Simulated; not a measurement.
# Where H_i (antibonding, by C) puts its levels in the gap of SiC (P6_3mc), part 2 of 2

Charge states of H_i (antibonding, by C) in SiC (P6_3mc), set against the band edges. Model: a cell of 108 host atoms with 1 H put in.

Place-levels on r2SCAN runs: charge-transition levels and formation energies with image-charge correction and potential alignment at the atomic sites; PAW set soft_1.

So far. Step 3 (Levels against the band edges, r2SCAN): The host's formation energy from the elements is -0.356 eV per atom; it sets how far the chemical potentials can move.

## (3) Levels against the band edges, r2SCAN (continued)

Limit set by the element alone; other compounds of these elements are not counted. Chemical potentials from the elements' reference states: C 0.00 eV, Si -0.71 eV, H 0.00 eV. Formation energy by charge state (C-rich; gap 2.37 eV):

| charge | at valence top (eV) | at conduction bottom (eV) | correction included (eV) |
| --- | --- | --- | --- |
| +1 | 1.15 | 3.52 | 0.19 |
| 0 | 3.57 | 3.57 | -0.04 |
| −1 | 5.68 | 3.31 | 0.10 |

| Fermi level (eV) | lowest formation energy (eV) |
| --- | --- |
| 0.00 | 1.15 |
| 0.22 | 1.37 |
| 0.43 | 1.58 |
| 0.65 | 1.80 |
| 0.86 | 2.01 |
| 1.08 | 2.23 |
| 1.29 | 2.45 |
| 1.51 | 2.66 |
| 1.72 | 2.88 |
| 1.94 | 3.09 |
| 2.15 | 3.31 |
| 2.37 | 3.31 |

Limit set by the element alone; other compounds of these elements are not counted. Chemical potentials from the elements' reference states: Si 0.00 eV, C -0.71 eV, H 0.00 eV. Formation energies (Si-rich), with the Fermi level at the valence top and at the conduction bottom (gap 2.37 eV):

| charge | at valence top (eV) | at conduction bottom (eV) | correction included (eV) |
| --- | --- | --- | --- |
| +1 | 1.15 | 3.52 | 0.19 |
| 0 | 3.57 | 3.57 | -0.04 |
| −1 | 5.68 | 3.31 | 0.10 |

```tsv
Fermi level (eV)	lowest formation energy (eV)
0.00	1.15
0.22	1.37
0.43	1.58
0.65	1.80
0.86	2.01
1.08	2.23
1.29	2.45
1.51	2.66
1.72	2.88
1.94	3.09
2.15	3.31
2.37	3.31
```

## (4) Effect of the sampling

The relaxations' own energies give the levels at their sampling, for comparison.

Input file levels.relax_mesh.yaml:

```yaml
host:
  run: host.relax.run
states: [qm1.relax.run, q0_M1.relax.run, qp1.relax.run, qm1_M2.relax.run]
chemical_potentials:
  H:
    energy: -15.945394
    dataset: "<sha256 of the dataset>"
```

Launch:

```console
dft place-levels levels.relax_mesh.yaml -- --threads 4 --pin off --max-ram 15073MiB
```

The log of the run:

```text
[...]
formation energy of charge +1: +1.121 eV with the Fermi level at the valence edge
formation energy of charge 0: +3.547 eV with the Fermi level at the valence edge
formation energy of charge -1: +5.838 eV with the Fermi level at the valence edge
  edges by r2scan, gap 2.378 eV; the host is sampled to repeats of 16.00 Å
[... the lines on each state left out ...]
```

Wall time 0.16 s (4 threads of Arm Neoverse V2, shared host).

Levels between neighbouring charges, in eV above the valence top:

|  | gap (eV) | (+1/0) | (0/−1) |
| --- | --- | --- | --- |
| one point at (¼, ¼, ¼) | 2.38 | 2.43 | 2.29 |
| a 2×2×2 shifted mesh | 2.37 | 2.42 | 2.11 |

Going from one point at (¼, ¼, ¼) to a 2×2×2 shifted mesh moves formation energies against the elements by up to 0.16 eV; band-filling terms, which differ between samplings, are in these energies.

## (5) Another choice

The levels are placed again with one choice changed, to see how much they rest on it.

levels.try0.yaml is levels.point.yaml with these lines changed:

```diff
-epsilon: [7.09, 7.09, 7.35]
-static_epsilon: [10.43, 10.43, 10.95]
+epsilon: 1.0001
+static_epsilon: 1.0001
```

Launch:

```console
dft place-levels levels.try0.yaml -- --threads 4 --pin off --max-ram 15073MiB
```

The log of the run:

```text
(+1/0) 1.705 eV above the valence edge, 0.664 eV under the conduction edge
[...]
formation energy of charge +1: +1.909 eV with the Fermi level at the valence edge
formation energy of charge 0: +3.613 eV with the Fermi level at the valence edge
formation energy of charge -1: +5.982 eV with the Fermi level at the valence edge
vertical -1 to 0: no energy, since no alignment is typed
vertical +1 to 0: no energy, since no alignment is typed
vertical -1 to 0: no energy, since no alignment is typed
  edges by r2scan, gap 2.368 eV; the host is sampled to repeats of 18.47 Å
[... the lines on each state left out ...]
```

Run time: 0.51 s. Hardware: 4 threads of Arm Neoverse V2, shared host.

The change: no screening of the image charge.

Levels in eV above the valence top; the changed ones are not the defect's:

|  | gap (eV) | (+1/0) | (0/−1) |
| --- | --- | --- | --- |
| changed | 2.37 | 1.70 | 2.37 |
| as set up | 2.37 | 2.42 | 2.11 |

The largest shift is 0.71 eV, band-filling terms included.

## (6) Results

```yaml
gap_of_the_host: 2.37 eV (r2SCAN)
level_plus_1_over_0: 2.42 eV above the valence top, past the conduction bottom, not a change between lowest states (2.46 eV above the valence top without the band-filling term)
level_0_minus_1: 2.11 eV above the valence top, not a change between lowest states (2.07 eV above the valence top without the band-filling term)
level_plus_1_minus_1: 2.26 eV above the valence top
lowest_of_the_charges_placed_just_above_the_valence_top_0p02_ev: +1
lowest_of_the_charges_placed_just_below_the_conduction_bottom_0p02_ev: −1
lowest_formation_energy_at_mid_gap_of_the_charges_run_c_rich: 2.34 eV
lowest_formation_energy_at_mid_gap_of_the_charges_run_si_rich: 2.34 eV
standing_of_these_levels: doubtful, see below
```

**Reading.** Of the charges placed (−1, 0 and +1), the lowest changes at 2.26 eV (+1/−1) above the valence top, in a gap of 2.37 eV. A neutral run at a charged structure lies 0.45 eV below the neutral state placed. Unless it holds a band carrier, charge 0 isn't at its lowest here, and with that energy the steps would read (+1/0) 1.97 eV and (0/−1) 2.55 eV, which can change which charges are lowest. (+1/−1) passes over charge 0, which lies 0.16 eV above the two there; a lower structure or spin state of it, if missed, would change that. Charges above +1 and below −1 were not placed, so these runs say nothing of levels that involve them. States placed: +1 at 0 μB; 0 at 1 μB; −1 at 0 μB and 2 μB. Other spin states or structures, where not listed, weren't placed. The program finds carriers beyond a band edge of the host and adds a band-filling term at charge 0 (-0.04 eV); steps to such a charge show no bound level, and a defect level inside a band would be read the same way. At charge −1 the atom put in ends up to 1.1 Å from its starting place, so the name tells the start alone and the levels can join different sites. H is taken at its element; compounds, which aren't counted here, bound the chemical potentials and would shift these formation energies. Going from one point at (¼, ¼, ¼) to a 2×2×2 shifted mesh moves formation energies against the elements by up to 0.16 eV; band-filling terms, which differ between samplings, are in these energies. The program doubts the alignment of potentials for at least one state, a sign that the cell is small. What this leaves open: r2SCAN makes the gap too small and tends to spread out bound carriers; force components of up to 0.21 eV/Å remain in a run at the final settings.

Calculation against experiment:

| quantity | measured | r2SCAN |
| --- | --- | --- |
| band gap (least gap of the host) (eV) | 3.03 | 2.37 (-0.66 eV) |

Measured values from arxiv:1806.04908 (2018).

How well it matches: The band gap is off by -0.66 eV: a clear miss. Local and semilocal functionals usually give gaps below the measured ones. Zero-point and thermal motion shift the measured gap.

[Logs are printed without paths, hosts, clocks, repeated set-up lines and the standing remarks that a program may print on its own settings, such as how far it seeks lower states.]

[Hosts, paths, dates, database ids (printed as entryN), source tags and the programs' standing remarks are cut or masked in the printed files.]

[Where a table of states has a column of steps, it counts the stored structures, which are thinned; the runs took as many ionic steps or more.]

[A defect's name tells the site on which it was built; relaxed atoms can leave that site.]

[For some hosts the program warned that the k-mesh of the response run may be too coarse for force constants and the static dielectric constant; such warnings are not shown here.]
